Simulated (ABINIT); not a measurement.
# CaS (Oldhamite): G0W0 in ABINIT against the bands in the screening, part 2 of 2

Aim: move the bands in the screening of a G0W0 run on CaS (Oldhamite) over a wide range.

ABINIT 10.8.3; LDA and many-body steps on it, plane waves. Known limits of the many-body steps: not at the basis limit; coarse k mesh.

So far. Step 2 (Screening, 4×4×4 mesh, 16 bands, screening to 106.1 eV): Local fields lower ε∞ by 13 %. On a Γ-centred mesh this coarse the value itself is usually too large, while a short band sum pulls it down. Step 3 (16 bands): The gap on the mesh goes from 2.14 eV to 4.33 eV, a correction of +2.19 eV.

The database entry behind the starting cell differs from later determinations by our own check (0.1 to 0.3 % short, probably kX units), so it need not match the best structure at ambient conditions.

### 5. 34 bands

This step: G0W0 on LDA, plane waves, norm-conserving pseudopotentials.

File run.abi:

```
acell 3*1.0 Angstrom
rprim 
  -0.000000000000 2.843000000000 2.843000000000
  2.843000000000 -0.000000000000 2.843000000000
  2.843000000000 2.843000000000 -0.000000000000
ntypat 2
znucl 20 16
natom 2
typat 1 2
xred 
  0.000000000000 0.000000000000 0.000000000000
  0.500000000000 0.500000000000 0.500000000000
pp_dirpath "pseudos"
pseudos "Ca.upf, S.upf"
ecut 30
ngkpt 4 4 4
nshiftk 1
shiftk 0 0 0
kptopt 1
chksymbreak 0
istwfk *1
occopt 1
irdwfk 1
optdriver 4
nband 34
gwcalctyp 0
ecutsigx 30
symsigma 1
nkptgw 2
kptgw 
  0.0000000000 0.0000000000 0.0000000000
  0.5000000000 0.5000000000 0.0000000000
bdgw 
  6 12
  7 10
ecuteps 3.9
irdscr 1
ppmodel 1
indata_prefix "in"
outdata_prefix "out"
tmpdata_prefix "tmp"
```

Run with:

```sh
OMP_NUM_THREADS=1 mpirun -n 4 abinit run.abi > log
```

Log:

```text
.Version 10.8.3 of ABINIT. v10.8.2 released Aug 2026.

 Symmetries : space group Fm -3 m (#225); Bravais cF (face-center cubic)
[... echo of the input left out ...]
== DATASET  1 ==================================================================
-   mpi_nproc: 4, omp_nthreads: 1 (-1 if OMP is not activated)

--- !DatasetInfo
iteration_state: {dtset: 1, }
dimensions: {natom: 2, nkpt: 8, mband: 34, nsppol: 1, nspinor: 1, nspden: 1, mpw: 2468, }
cutoff_energies: {ecut:  30.0, pawecutdg:  -1.0, }
electrons: {nelect:   1.60000000E+01, charge:   0.00000000E+00, occopt:   1.00000000E+00, tsmear:   1.00000000E-02, }

 SIGMA: Calculation of the GW corrections

 Based on a program developped by R.W. Godby, V. Olevano, G. Onida, and L. Reining.
 Incorporated in ABINIT by V. Olevano, G.-M. Rignanese, and M. Torrent.
.Using double precision arithmetic ; gwpc =  8

[... cell and pseudopotentials left out ...]
--------------------------------------------------------------------------------

 ==== K-mesh for the wavefunctions ====
 Number of points in the irreducible wedge :     8
[... list of points left out ...]
 Together with 48 symmetry operations and time-reversal symmetry
 yields    64 points in the full Brillouin Zone.

 ==== Q-mesh for screening function ====
 Number of points in the irreducible wedge :     8
[... list of points left out ...]
 Together with 48 symmetry operations and time-reversal symmetry
 yields    64 points in the full Brillouin Zone.

 vcoul_init : cutoff-mode = AUXILIARY_FUNCTION
 q-points for optical limit:   1
     1)      0.000010    0.000020    0.000030
 setmesh: FFT mesh size selected  =    40x   40x   40
          total number of points  =        64000

 Number of electrons calculated from density =   16.0000; Expected =   16.0000
[...]
number of omega for Sigma on real axis              0
 max omega for Sigma on real axis  [eV]           0.00
 zcut for avoiding poles [eV]                     0.10

 EPSILON^-1 parameters (SCR file):
 dimension of the eps^-1 matrix on file            113
 dimension of the eps^-1 matrix used               113
 number of plane-waves for wavefunctions          2421
 number of bands                                    34
 number of q-points in IBZ                           8
 number of frequencies                               2
 number of real frequencies                          1
 number of imag frequencies                          1

 matrix elements of self-energy operator (all in [eV])

 Perturbative Calculation

--- !SelfEnergy_ee
iteration_state: {dtset: 1, }
kpoint     : [   0.000,    0.000,    0.000, ]
spin       : 1
KS_gap     :    3.902
QP_gap     :    5.438
Delta_QP_KS:    1.535
data: !SigmaeeData |
     Band     E0 <VxcDFT>   SigX SigC(E0)      Z dSigC/dE  Sig(E)    E-E0       E
        6   4.004 -13.024 -16.098   2.395   0.787  -0.271 -13.558  -0.534   3.469
        7   4.004 -13.024 -16.098   2.395   0.787  -0.271 -13.558  -0.534   3.469
        8   4.004 -13.024 -16.098   2.395   0.787  -0.271 -13.558  -0.534   3.469
[...]
--- !SelfEnergy_ee
iteration_state: {dtset: 1, }
kpoint     : [   0.500,    0.500,    0.000, ]
spin       : 1
KS_gap     :    2.965
QP_gap     :    5.053
Delta_QP_KS:    2.088
data: !SigmaeeData |
     Band     E0 <VxcDFT>   SigX SigC(E0)      Z dSigC/dE  Sig(E)    E-E0       E
[...]
9   6.144 -10.499  -5.428  -3.297   0.820  -0.219  -9.044   1.455   7.599
       10   9.468 -15.088  -8.111  -3.810   0.806  -0.240 -12.534   2.554  12.022

== END DATASET(S) ==============================================================
================================================================================

 -outvars: echo values of variables after computation  --------
           etotal      0.0000000000E+00
            nband          34
             nkpt           8
          spgroup         225
 [... the other variables as echoed above ...]

 Calculation completed.
```

Wall time 5.6 s (4 MPI ranks of Arm Neoverse N1, shared host); peak memory 0.29 GiB.

This step gave:

| Item | Value |
| --- | --- |
| G0W0 gap on the points computed | 4.130 eV |
| starting gap on the mesh | 2.141 eV |
| k of the valence top | 0, 0, 0 |
| k of the conduction bottom | 0.5, 0.5, 0 |
| Z at the valence top | 0.787 |
| Z at the conduction bottom | 0.82 |
| least direct G0W0 gap on the computed points | 5.053 eV |

Against the run before, the gap moves by −0.197 eV.

### 6. Screening, 4×4×4 mesh, 69 bands, screening to 106.1 eV

This step: RPA screening on LDA, plane waves, norm-conserving pseudopotentials.

Edit run.abi of step 5 so:

```diff
@@ -23,17 +23,8 @@
 irdwfk 1
-optdriver 4
-nband 34
-gwcalctyp 0
-ecutsigx 30
-symsigma 1
-nkptgw 2
-kptgw 
-  0.0000000000 0.0000000000 0.0000000000
-  0.5000000000 0.5000000000 0.0000000000
-bdgw 
-  6 12
-  7 10
+optdriver 3
+nband 69
 ecuteps 3.9
-irdscr 1
-ppmodel 1
+inclvkb 2
+awtr 1
+symchi 1
 indata_prefix "in"
```

Log:

```text
.Version 10.8.3 of ABINIT. v10.8.2 released Aug 2026.

 Symmetries : space group Fm -3 m (#225); Bravais cF (face-center cubic)
[... echo of the input left out ...]
== DATASET  1 ==================================================================
-   mpi_nproc: 4, omp_nthreads: 1 (-1 if OMP is not activated)

--- !DatasetInfo
iteration_state: {dtset: 1, }
dimensions: {natom: 2, nkpt: 8, mband: 69, nsppol: 1, nspinor: 1, nspden: 1, mpw: 2468, }
cutoff_energies: {ecut:  30.0, pawecutdg:  -1.0, }
[...]
--------------------------------------------------------------------------------
[... chi0 elements left out ...]
 For q-point:  0.000010 0.000020 0.000030
  dielectric constant =   5.4419
  dielectric constant without local fields =   6.3420

  Average fulfillment of the sum rule on Im[epsilon] for q-point    1 :     66.02  [%]
[... wings left out ...]
  q-point number  2        q = ( 0.250000, 0.000000, 0.000000) [r.l.u.]
--------------------------------------------------------------------------------
[... chi0 elements left out ...]
  Average fulfillment of the sum rule on Im[epsilon] for q-point    2 :     75.60  [%]

 [... 6 further q-points ...]
```

It took 22 s on 4 MPI ranks; peak memory 0.51 GiB; 84 s of CPU time.

This step gave:

```yaml
eps_infinity_with_local_fields_on_this_mesh_along_the_program_s_q_direction: 5.442
the_same_without_local_fields: 6.342
plasma_frequency: 21.91 eV
plane_waves_in_the_screening_matrix: 113
```

### 7. 69 bands

This step: G0W0 on LDA, plane waves, norm-conserving pseudopotentials.

Edit run.abi of step 6 so:

```diff
@@ -23,8 +23,17 @@
 irdwfk 1
-optdriver 3
-nband 69
+optdriver 4
+nband 34
+gwcalctyp 0
+ecutsigx 30
+symsigma 1
+nkptgw 2
+kptgw 
+  0.0000000000 0.0000000000 0.0000000000
+  0.5000000000 0.5000000000 0.0000000000
+bdgw 
+  6 12
+  7 10
 ecuteps 3.9
-inclvkb 2
-awtr 1
-symchi 1
+irdscr 1
+ppmodel 1
 indata_prefix "in"
```

Log:

```text
.Version 10.8.3 of ABINIT. v10.8.2 released Aug 2026.

 Symmetries : space group Fm -3 m (#225); Bravais cF (face-center cubic)
[... echo of the input left out ...]
== DATASET  1 ==================================================================
-   mpi_nproc: 4, omp_nthreads: 1 (-1 if OMP is not activated)

--- !DatasetInfo
iteration_state: {dtset: 1, }
dimensions: {natom: 2, nkpt: 8, mband: 34, nsppol: 1, nspinor: 1, nspden: 1, mpw: 2468, }
cutoff_energies: {ecut:  30.0, pawecutdg:  -1.0, }
[...]
Band     E0 <VxcDFT>   SigX SigC(E0)      Z dSigC/dE  Sig(E)    E-E0       E
[...]
9   6.144 -10.499  -5.428  -3.386   0.820  -0.219  -9.117   1.382   7.527
       10   9.468 -15.088  -8.111  -3.889   0.808  -0.238 -12.594   2.494  11.962

== END DATASET(S) ==============================================================
================================================================================

 -outvars: echo values of variables after computation  --------
           etotal      0.0000000000E+00
            nband          34
             nkpt           8
          spgroup         225
 [... the other variables as echoed above ...]

 Calculation completed.
```

Elapsed: 5.5 s, on 4 MPI ranks; peak memory 0.4 GiB.

This step gave:

- G0W0 gap on the points computed: 4.081 eV
- starting gap on the mesh: 2.141 eV
- k of the valence top: 0, 0, 0
- k of the conduction bottom: 0.5, 0.5, 0
- least direct G0W0 gap on the computed points: 5.005 eV

Against the run before, the gap moves by −0.049 eV.

### 8. The runs together

Times are wall times on 4 MPI ranks of Arm Neoverse N1, shared host, good to a factor of about two. A run's time includes the screening step that it read.

| run | mesh | bands | screening cutoff (eV) | DFT gap (eV) | gap on the mesh (eV) | direct (eV) | ε∞ used | time |
| --- | --- | --- | --- | --- | --- | --- | --- | --- |
| 16 bands | 4×4×4 | 34 | 106.1 | 2.141 | 4.327 | 5.248 | 5.34 | 11 s |
| 34 bands | 4×4×4 | 34 | 106.1 | 2.141 | 4.130 | 5.053 | 5.43 | 17 s |
| 69 bands | 4×4×4 | 34 | 106.1 | 2.141 | 4.081 | 5.005 | 5.44 | 27 s |

### 9. Results

```yaml
16_bands: 4.327 eV
34_bands: 4.130 eV
69_bands: 4.081 eV
known_limits: not at the basis limit; coarse k mesh
```

The setting moved: bands in the screening. From 16 bands to 69 bands the gap moves by −0.25 eV, for 2.5 times the time. The last step still moves it by −0.049 eV. Bands and screening cutoff are coupled, so a series along one setting does not show full convergence. Bands and cutoff are finite, so the gap is not at the basis limit. The miss can reach some tenths of an eV and take either sign; the mesh is an error of its own. In the G0W0 runs levels were corrected at 2 k points alone, so a gap called «on the mesh» is the least over those, and an edge elsewhere would be missed. The 4×4×4 mesh is coarse for this cell, which bears on the long-range parts of exchange and screening.

[Paths, hosts, dates, memory and timing lines, banners, echoed tables and standing remarks are left out of the program output.]

[Logs are printed without paths, hosts, clocks, repeated set-up lines and the standing remarks that a program may print on its own settings, such as how far it seeks lower states.]

[Runs of the session that timed out or met a known fault of the program may be left out.]

[Hosts, paths, dates, database ids (printed as entryN), source tags and the programs' standing remarks are cut or masked in the printed files.]

[G0W0 gaps are taken among the corrected bands and points alone; a level outside them can change the order at an edge.]

[Where the unnamed code stands beside ABINIT at settings called matched, ABINIT's density can come from a denser mesh and the files from another edition; pairs whose starting gaps differed by over 0.03 eV were left out, so agreement reads better than it is.]
